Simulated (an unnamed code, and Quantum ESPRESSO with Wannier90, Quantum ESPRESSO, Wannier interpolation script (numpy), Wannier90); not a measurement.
**Do two codes agree on the Hall response of ZrNb?**

The same cell of ZrNb goes through two programs. Which numbers are robust?

Program: unnamed code, and Quantum ESPRESSO with Wannier90. Level of theory: PBE, plane waves, spinors with spin–orbit coupling; Wannier interpolation. Results are calculated unless marked as measured.

## Step 1: The structure

The structure is orthorhombic, space group Cmmm (No. 65). Conventional cell: a = 3.440 Å, b = 4.879 Å, c = 4.869 Å, α = 90.00°, β = 90.00°, γ = 90.00°. Nearest to Zr lie 4 Nb at 2.98 Å and 4 Zr at 2.99 Å. Nb has 4 Zr at 2.98 Å and 4 Nb at 2.99 Å nearest. Farther neighbours are not listed.

The cell is taken from the Materials Project. The cell comes from a database of computed structures and need not be a phase that has been made.

## Step 2: The state with spin–orbit coupling, the unnamed code

Without spin–orbit coupling the spin Hall conductivity of a non-magnetic crystal vanishes, so the run uses two-component states. It also sets the energy scale for the windows of the Wannier step. A path through the zone is solved too, as a test for the model.

Input file input.yaml:

```yaml
crystal:
  lattice:
    - [1.720188, -2.439556, 0.0]
    - [1.720188, 2.439556, 0.0]
    - [0.0, 0.0, 4.869488]
  atoms:
    - { symbol: Zr, position: [0.5, 0.5, 0.5] }
    - { symbol: Nb, position: [0.0, 0.0, 0.0] }
kpoints:
  mp_grid: { grid: [7, 7, 5] }
  band_path:
    path:
      - [0.0, 0.0, 0.0]
      - [-0.5, 0.5, 0.0]
      - [-0.3742997492, 0.6257002508, 0.0]
      - [0.3742997492, 0.3742997492, 0.0]
      - [0.0, 0.0, 0.0]
      - [0.0, 0.0, 0.5]
    npoints: 15
scf:
  occupations: { method: fermi_dirac, width: 0.05 }
  n_extra_bands: 29
  max_iter: 120
hamiltonian:
  xc: pbe
  pseudopotentials: { kind: nc_fr }
magnetization:
  noncollinear: true
  spin_orbit: true
basis:
  ecutwfc: 890.0
output:
  write_bands: true
  eigenvalues: true
checkpoint:
  write: ck
```

Command:

```console
dft run input.yaml --threads 2 --pin off --max-ram 6144MiB --backend cpu --events-out ev --progress --plain --runs-dir out
```

Numbers of over 12 decimals in the logs are rounded to 6 here.

Output:

```text
Warning: basis.ecutwfc = 890 eV is below the records' recommended 1115.666836 eV, and the density's cutoff is lower with it unless basis.ecutrho_ratio is high enough to keep the records' density cutoff: compare with a run at a higher cutoff
scf.n_extra_bands = 29 over 25 filled bands (N_el = 25.0): the run solves 54 bands
Engine: dft, aarch64-unknown-linux-gnu
Pseudopotentials: kind: nc_fr
[...]
k-point 0: bands = [... 21 lower, 14.6526, 16.4854, 16.4854, 16.5370, 16.5370, 16.6595, 16.6595, 17.7762, ... 25 higher]
  k-point 1: bands = [... 21 lower, 14.7883, 16.4036, 16.4036, 16.4461, 16.4461, 16.8554, 16.8554, 17.0073, ... 25 higher]
  k-point 2: bands = [... 21 lower, 15.1288, 15.8077, 15.8077, 15.9466, 15.9466, 16.3942, 16.3942, 17.7673, ... 25 higher]
  k-point 47: bands = [... 21 lower, 13.8317, 14.9809, 14.9809, 16.1270, 16.1270, 17.4022, 17.4022, 17.9614, ... 25 higher]
[key lines of the parts left out:]
SCF converged after 9 iterations
Magnetization: |M| = 0.0000 μB,  M = (+0.0000, +0.0000, +0.0000) μB
Free energy (F): -3072.078957 eV
Fermi energy:    15.762300 eV
```

The job ended after 42 s (2 threads of Arm Neoverse V2, shared host; peak memory 0.68 GiB).

Numbers from this step:

```yaml
fermi_energy: 15.76 eV
```

The run, held to time reversal, converged; its Fermi energy lies at 15.76 eV on this program's zero.

The cutoff lies under the one recommended for these potentials, to save time; total energies need not be converged at it.

## Step 3: The Wannier set

The dense sums are done on a tight-binding model made from this coarse mesh. The frozen window covers the Fermi energy, where the model has to be best; the outer window reaches high to give the trial orbitals states to project on.

Trial orbitals: Zr 5s, Zr 5p, Zr 4d, Nb 5s, Nb 5p and Nb 4d (36 spinor functions). The windows are counted from the Fermi energy of the run before: outer to 33.3 eV above it, frozen to 3.0 eV.

input.yaml, the sections that differ from step 2:

```yaml
kpoints:
  mp_grid: { grid: [7, 7, 5] }
checkpoint:
  read: ck
  post_process_only: true
output:
  wannier:
    kmesh: [5, 5, 3]
    projections:
      - { species: Zr, l: s, shell: 5 }
      - { species: Zr, l: p, shell: 5 }
      - { species: Zr, l: d, shell: 4 }
      - { species: Nb, l: s, shell: 5 }
      - { species: Nb, l: p, shell: 5 }
      - { species: Nb, l: d, shell: 4 }
    seedname: w
    disentanglement: { window: [10.05, 49.05], frozen_window: [10.05, 18.76] }
# crystal, scf, hamiltonian, magnetization, basis: as in step 2
```

Output:

```text
[...]
Zr: the file doesn't list 5p, so it is added from the neutral free atom
Nb: the file doesn't list 5p, so it is added from the neutral free atom
[...]
Crystal: 2 atoms, lattice volume = 40.870 Å³
Basis set: ecut = 890 eV, 2485 PW (Γ)
Bands: 54, of which v1, the nominal top of the filled ones, is band 25 counted from 1 (24 counted from 0)
Symmetry: 8 space group operations + 8 with time reversal
[...]
--- Band table (eV; the first three rows and the last of 48) ---
  k-point 0: bands = [... 21 lower, 14.6526, 16.4854, 16.4854, 16.5370, 16.5370, 16.6595, 16.6595, 17.7762, ... 25 higher]
  k-point 1: bands = [... 21 lower, 14.7883, 16.4036, 16.4036, 16.4461, 16.4461, 16.8554, 16.8554, 17.0073, ... 25 higher]
  k-point 2: bands = [... 21 lower, 15.1288, 15.8077, 15.8077, 15.9466, 15.9466, 16.3942, 16.3942, 17.7673, ... 25 higher]
  k-point 47: bands = [... 21 lower, 13.8317, 14.9809, 14.9809, 16.1270, 16.1270, 17.4022, 17.4022, 17.9614, ... 25 higher]
[key lines of the parts left out:]
Magnetization: |M| = 0.0000 μB,  M = (+0.0000, +0.0000, +0.0000) μB
Free energy (F): -3072.078957 eV
Fermi energy:    15.762300 eV
```

It took 2.4 min on 2 threads; peak memory 1.3 GiB.

The run warns that some states missed the solver's threshold; the test on the path below shows whether that reached the model.

The run wrote the overlaps, projections and energies for the next step.

## Step 4: Sums over the zone

Now the model is summed over the zone. Several meshes show the convergence; the finer ones use the symmetry of the state to skip equivalent points.

A script picks the subspace from the projections, lowers the spread by a short descent, and takes spin and orbital operators from the orthonormalised projections. Pairs of states closer than 0.02 eV are damped in the spin and orbital sums (the key broadening serves the optics alone). Meshes are rounded to multiples of the Wannier mesh, and the results are averaged over the point group, which imposes its zeros and equalities. The tops of the windows are set anew from the energies on the Wannier mesh. The key l_leaves_out drops the listed p shells from the orbital operator. 

Input file berry.in:

```
seed = w
model = projections
fermi_energy = 15.76230
temperature = 300
threads = 2
electrons = 9
meshes = 15 15 9  35 35 21  55 55 33
reduce_mesh = true
outer_window = 10.05 48.34
frozen_window = 10.05 18.76
subspace_iterations = 15
spread_steps = 150
start = atomic
l_leaves_out = 2 5  # p shells of the metals
broadening = 0.1
bands_file = bands.tsv
path = 0 0 0  -0.5 0.5 0  -0.37429975 0.62570025 0  0.37429975 0.37429975 0  0 0 0  0 0 0.5
check_window = 1.5
```

Command:

```console
python berry.py berry.in
```

Output:

```text
Wannier interpolation of Berry-phase quantities

 bands 86, functions 36, k-points 75 (5 5 3), neighbours 8
 states in the outer window: 60 to 68; frozen: 10 to 18
 subspace: Omega_I = 40.4026 A^2 after 15 iterations; least singular value of the projections 3.37e-02; spread descent 145 steps; share on the trial orbitals 0.9877
 total spread 49.1834 A^2
   n      centre (A)                     spread (A^2)
   1    1.7201    0.6687    3.0902     1.5365
   2    1.7201   -0.6688    1.7794     1.5365
   3    1.7201    0.6690    1.7794     1.5366
   4    1.7201   -0.6689    3.0901     1.5365
   5    2.6697    0.0000    2.4347     1.5258
   6    2.6697    0.0000    2.4348     1.5259
[...]
sums are averaged over 16 operations of the point group (8 with time reversal)
 Fermi level of the model for 9 electrons at 300 K: 15.7973 eV (+35 meV from the typed one)

 bands on the path within 1.5 eV of the Fermi level: miss against the run's own, r.m.s. 27.6 meV, largest 161 meV (1036 levels)
 model ready after 21 s

 anomalous Hall conductivity at the Fermi level (S/cm)
   mesh            T = 0: yz          zx          xy    |  T: yz          zx          xy       seconds   points summed
   15   15    9          0.0         0.0         0.0  |         0.0         0.0         0.0       2.9      2025
   35   35   21          0.0         0.0         0.0  |         0.0         0.0         0.0       6.4      4800
   55   55   33          0.0         0.0         0.0  |         0.0         0.0         0.0      21.2     16200
 mesh 15 15 9: spin Hall z:xy x:yz y:zx      10.3    -162.6     149.7; orbital    3675.3    3442.0    2829.7; Nernst   0.000   0.000   0.000
 mesh 35 35 21: spin Hall z:xy x:yz y:zx     -39.9    -138.2      -6.2; orbital    3405.4    3544.7    3046.3; Nernst   0.000   0.000   0.000
 mesh 55 55 33: spin Hall z:xy x:yz y:zx     -32.2    -153.6       4.3; orbital    3283.5    3513.5    3046.6; Nernst   0.000   0.000   0.000
 largest part removed by the averaging on the shifted mesh 15 15 9 (noise of model and mesh): ahc 54, shc 84, ohc 464

 at the Fermi level, T = 300 K: states below 8.998, density of states 3.988 /eV a cell
[...]
plasma energies xx yy zz (eV):    7.522    7.330    7.358
[...]
spin Hall conductivity ((hbar/e) S/cm); rows current, columns field
   x         0.0        0.0        0.0
             0.0        0.0     -153.6
             0.0      160.4        0.0
   y         0.0        0.0        5.2
             0.0        0.0        0.0
             4.3        0.0        0.0
   z         0.0      -32.2        0.0
            34.3        0.0        0.0
             0.0        0.0        0.0
 orbital (atom-centred) Hall conductivity ((hbar/e) S/cm); rows current, columns field
   x         0.0        0.0        0.0
             0.0        0.0     3513.5
             0.0    -3757.3        0.0
   y         0.0        0.0    -3497.3
             0.0        0.0        0.0
          3046.6        0.0        0.0
   z         0.0     3283.5        0.0
         -4873.1        0.0        0.0
             0.0        0.0        0.0
[...]
done after 52 s
```

It took 52 s on 2 threads; peak memory 0.42 GiB.

Counting electrons on the dense mesh moves the Fermi energy by +35 meV from the typed one; the mesh and smearing of the self-consistent run and the miss of the model all enter. All sums of the script use the moved value.

The model follows the run's bands within 1.5 eV of the Fermi energy to 28 meV r.m.s. and 161 meV at worst, inside the 50 and 400 meV that were set as limits.

On the meshes from coarse to fine the spin Hall component z:xy at 300 K reads 10, -40 and -32 (hbar/e) S/cm. The last step changes it by about 24 %, so the sum is not converged.

T = 300 K, mesh [55, 55, 33]. The spin Hall conductivity by shift of the Fermi energy, zero at the neutral filling; values in (hbar/e) S/cm:

| shift of the Fermi energy (eV) | z:xy | x:yz | y:zx |
| --- | --- | --- | --- |
| -1.50 | 230 | 217 | 263 |
| -1.35 | 259 | 211 | 231 |
| -1.20 | 418 | 349 | 418 |
| -1.05 | 190 | 157 | 301 |
| -0.95 | -2.8 | -50 | 145 |
| -0.80 | -130 | -109 | 1.4 |
| -0.65 | -221 | -193 | -232 |
| -0.50 | -313 | -333 | -343 |
| -0.35 | -248 | -317 | -380 |
| -0.20 | -245 | -340 | -623 |
| -0.05 | -40.2 | -171 | -52.4 |
| 0.00 | -32.2 | -154 | 4.3 |
| 0.05 | -36.7 | -119 | 56.4 |
| 0.20 | -206 | -40.9 | 37.6 |
| 0.35 | -386 | -11.3 | -35.1 |
| 0.50 | -196 | -11.9 | -75.3 |
| 0.65 | -194 | -115 | -231 |
| 0.80 | -422 | -336 | -428 |
| 0.95 | -327 | -337 | -459 |
| 1.05 | -232 | -248 | -363 |
| 1.20 | -240 | -167 | -234 |
| 1.35 | -260 | -232 | -184 |
| 1.50 | -181 | -227 | -173 |

## Step 5: The state with spin–orbit coupling, Quantum ESPRESSO

The second program starts from the same cell.

Input file scf.in:

```
&control
  calculation = 'scf', prefix = 'w', outdir = './tmp', pseudo_dir = './pseudo'
/
&system
  ibrav = 0, nat = 2, ntyp = 2
  ecutwfc = 70
  occupations = 'smearing', smearing = 'fd', degauss = 0.003675
  nbnd = 55
  noncolin = .true., lspinorb = .true.
/
&electrons
  conv_thr = 1e-09, mixing_beta = 0.4, mixing_mode = 'plain', electron_maxstep = 100
/
CELL_PARAMETERS angstrom
 1.72018800 -2.43955600 0.00000000
 1.72018800 2.43955600 0.00000000
 0.00000000 0.00000000 4.86948800
ATOMIC_SPECIES
 Zr 1.0 Zr.upf
 Nb 1.0 Nb.upf
ATOMIC_POSITIONS crystal
 Zr 0.50000000 0.50000000 0.50000000
 Nb 0.00000000 0.00000000 0.00000000
K_POINTS automatic
 7 7 5 0 0 0
```

Command:

```console
OMP_NUM_THREADS=1 mpirun -n 2 pw.x -nk 2 -in scf.in > scf.out
```

Output:

```text
[excerpt: banner, timings and solver notes left out]
Program PWSCF v.7.5 starts
     bravais-lattice index     =            0
     lattice parameter (alat)  =       5.6409  a.u.
     unit-cell volume          =     275.8015 (a.u.)^3
     number of atoms/cell      =            2
     number of atomic types    =            2
     number of electrons       =        25.00
     number of Kohn-Sham states=           55
[...]
Called by electrons:
     Called by c_bands:
     Called by *egterg:
     Called by h_psi:
     General routines
     Parallel routines
=------------------------------------------------------------------------------=
   JOB DONE.
=------------------------------------------------------------------------------=
=------------------------------------------------------------------------------=
   JOB DONE.
=------------------------------------------------------------------------------=
[key lines of the parts left out:]
!    total energy              =    -225.79420408 Ry
the Fermi energy is    15.7629 ev
convergence has been achieved in  12 iterations
```

Read from the output:

```yaml
fermi_energy: 15.76 eV
```

The run, held to time reversal, converged; its Fermi energy lies at 15.76 eV on this program's zero.

## Step 6: States on the Wannier mesh

This interface needs every point of a uniform mesh, without symmetry, and many empty states for the outer window.

Input file nscf.in:

```
&control
  calculation = 'nscf', prefix = 'w', outdir = './tmp', pseudo_dir = './pseudo', verbosity = 'low'
/
&system
  ibrav = 0, nat = 2, ntyp = 2
  ecutwfc = 70
  occupations = 'smearing', smearing = 'fd', degauss = 0.003675
  nbnd = 90
  noncolin = .true., lspinorb = .true.
  nosym = .true., noinv = .true.
/
&electrons
  conv_thr = 1e-09, mixing_beta = 0.4, mixing_mode = 'plain', electron_maxstep = 100, diago_full_acc = .true.
/
CELL_PARAMETERS angstrom
 1.72018800 -2.43955600 0.00000000
 1.72018800 2.43955600 0.00000000
 0.00000000 0.00000000 4.86948800
ATOMIC_SPECIES
 Zr 1.0 Zr.upf
 Nb 1.0 Nb.upf
ATOMIC_POSITIONS crystal
 Zr 0.50000000 0.50000000 0.50000000
 Nb 0.00000000 0.00000000 0.00000000
K_POINTS crystal
75
 0.0000000000 0.0000000000 0.0000000000 0.01333333
 0.0000000000 0.0000000000 0.3333333333 0.01333333
 0.0000000000 0.0000000000 0.6666666667 0.01333333
 ... (the rest of the uniform mesh)
```

Command:

```console
OMP_NUM_THREADS=1 mpirun -n 2 pw.x -nk 2 -in nscf.in > nscf.out
```

Output:

```text
[excerpt: banner, timings and solver notes left out]
[banner, memory and clock lines left out]
     bravais-lattice index     =            0
     lattice parameter (alat)  =       5.6409  a.u.
     unit-cell volume          =     275.8015 (a.u.)^3
     number of atoms/cell      =            2
     number of atomic types    =            2
     number of electrons       =        25.00
     number of Kohn-Sham states=           90
     kinetic-energy cutoff     =      70.0000  Ry
     charge density cutoff     =     280.0000  Ry
[...]
36.6449  36.6449  38.1042  38.1042  39.7673  39.7673  40.3507  40.3507
    40.6531  40.6531  41.4890  41.4890  42.3240  42.3240  43.7631  43.7631
    45.1202  45.1202  45.9512  45.9512  46.2075  46.2075  46.3625  46.3625
    49.9614  49.9614  50.5321  50.5321  51.2641  51.2641  52.0292  52.0292
    52.9598  52.9598
     the Fermi energy is    15.8168 ev
     (compare with:    15.7629 eV, computed in scf)
     XML data file, pseudopotentials, collected wavefunctions
```

## Step 7: The interface to Wannier90

Overlaps between neighbouring points give spreads and the position operator; the spin matrices serve the spin current.

Input file pw2wan.in:

```
&inputpp
  outdir = './tmp', prefix = 'w', seedname = 'w'
  write_mmn = .true., write_amn = .true., write_spn = .true., spn_formatted = .true.
/
```

Command:

```console
OMP_NUM_THREADS=1 mpirun -n 2 pw2wannier90.x -in pw2wan.in > pw2wannier90.out
```

Output:

```text
[excerpt: banner, timings and solver notes left out]
[banner, memory and clock lines left out]
     Reading nscf_save data
     ./tmp/w.save/
     IMPORTANT: XC functional enforced from input :
     Exchange-correlation= PBE
                           (   1   4   3   4   0   0   0)
     Any further DFT definition will be discarded
     Please, verify this is what you really want
     Reading collected, re-writing distributed wavefunctions
      Spin CASE ( non-collinear )
  Wannier mode is: standalone
  -----------------
  *** Reading nnkp
  -----------------
[...]
0.576269    0.000000    0.815648  1  1  1    1.000000
[... cut ...]
  *** Compute  A projections
  Number of local k points =       75
  AMN calculated
  ---------------
  *** Compute  M
  ---------------
  Number of local k points =       75
  MMN calculated
  ------------------
  *** Compute  Spin
  ------------------
  Number of local k points =       75
  SPIN calculated
  *** Orbital terms are not computed
  *** SHC terms are not computed
  ----------------
  *** Write bands
  ----------------
  *** Plot info is not printed
  *** Parity info is not printed
  ------------
  *** Stop pp
  ------------
     Internal routines:
     Internal routines:
```

## Step 8: Wannier90

The subspace is chosen for smoothness across the zone with the frozen states kept; with no localisation steps the functions are the projections of the trial orbitals on that subspace.

Input file w.win:

```
num_wann = 36
num_bands = 74
exclude_bands = 1-16
dis_win_max = 51.75
dis_froz_max = 18.76
dis_num_iter = 100
dis_conv_tol = 1e-7
dis_mix_ratio = 0.8
num_iter = 0
conv_tol = 1e-6
conv_window = 4
num_print_cycles = 50
guiding_centres = true
spinors = true
spn_formatted = true
write_u_matrices = true
begin projections
f=0.500000,0.500000,0.500000:s;p;d
f=0.000000,0.000000,0.000000:s;p;d
end projections
begin unit_cell_cart
ang
 1.72018800 -2.43955600 0.00000000
 1.72018800 2.43955600 0.00000000
 0.00000000 0.00000000 4.86948800
end unit_cell_cart
begin atoms_frac
Zr 0.50000000 0.50000000 0.50000000
Nb 0.00000000 0.00000000 0.00000000
end atoms_frac
mp_grid = 5 5 3
begin kpoints
 0.0000000000 0.0000000000 0.0000000000
 0.0000000000 0.0000000000 0.3333333333
 0.0000000000 0.0000000000 0.6666666667
 ... (the rest of the uniform mesh)
end kpoints
```

Command:

```console
OMP_NUM_THREADS=1 mpirun -n 2 wannier90.x w > wannier90.out
```

Output:

```text
[excerpt: banners, tables of k-points and intermediate centres left out]
                                    SYSTEM
                                    ------
                              Lattice Vectors (Ang)
                    a_1     1.720188  -2.439556   0.000000
                    a_2     1.720188   2.439556   0.000000
                    a_3     0.000000   0.000000   4.869488
                   Unit Cell Volume:      40.86956  (Ang^3)
                        Reciprocal-Space Vectors (Ang^-1)
                    b_1     1.826308  -1.287772   0.000000
[...]
 All done: wannier90 exiting
```

Wannier90's subspace iteration was stopped at its cap, which is common practice; the check of the interpolation is the first test of the model.

Read from the output:

| Quantity | Value |
| --- | --- |
| gauge-invariant spread | 37.88 Å² |
| diagonal spread | 0.001186 Å² |
| off-diagonal spread | 26.76 Å² |
| total spread | 64.64 Å² |

Interpolated by postw90 (geninterp) along a path through the zone, the model misses the run's bands near the Fermi energy by 29 meV r.m.s. (104 meV at most).

(Continued in part 2 of 2.)

[Logs and program files are shortened in this print: banners, set-up blocks, solver, clock and traceback lines can be left out without a mark of their own.]

[Logs are printed without paths, hosts, clocks, repeated set-up lines and the standing remarks that a program may print on its own settings, such as how far it seeks lower states.]

[Hosts, paths, dates, database ids (printed as entryN), source tags and the programs' standing remarks are cut or masked in the printed files.]

[Where a cell is said to come from a database of computed structures, the database is the Materials Project.]

[Lattice constants of own cells that a recipe calls measured were typed without a cited source.]
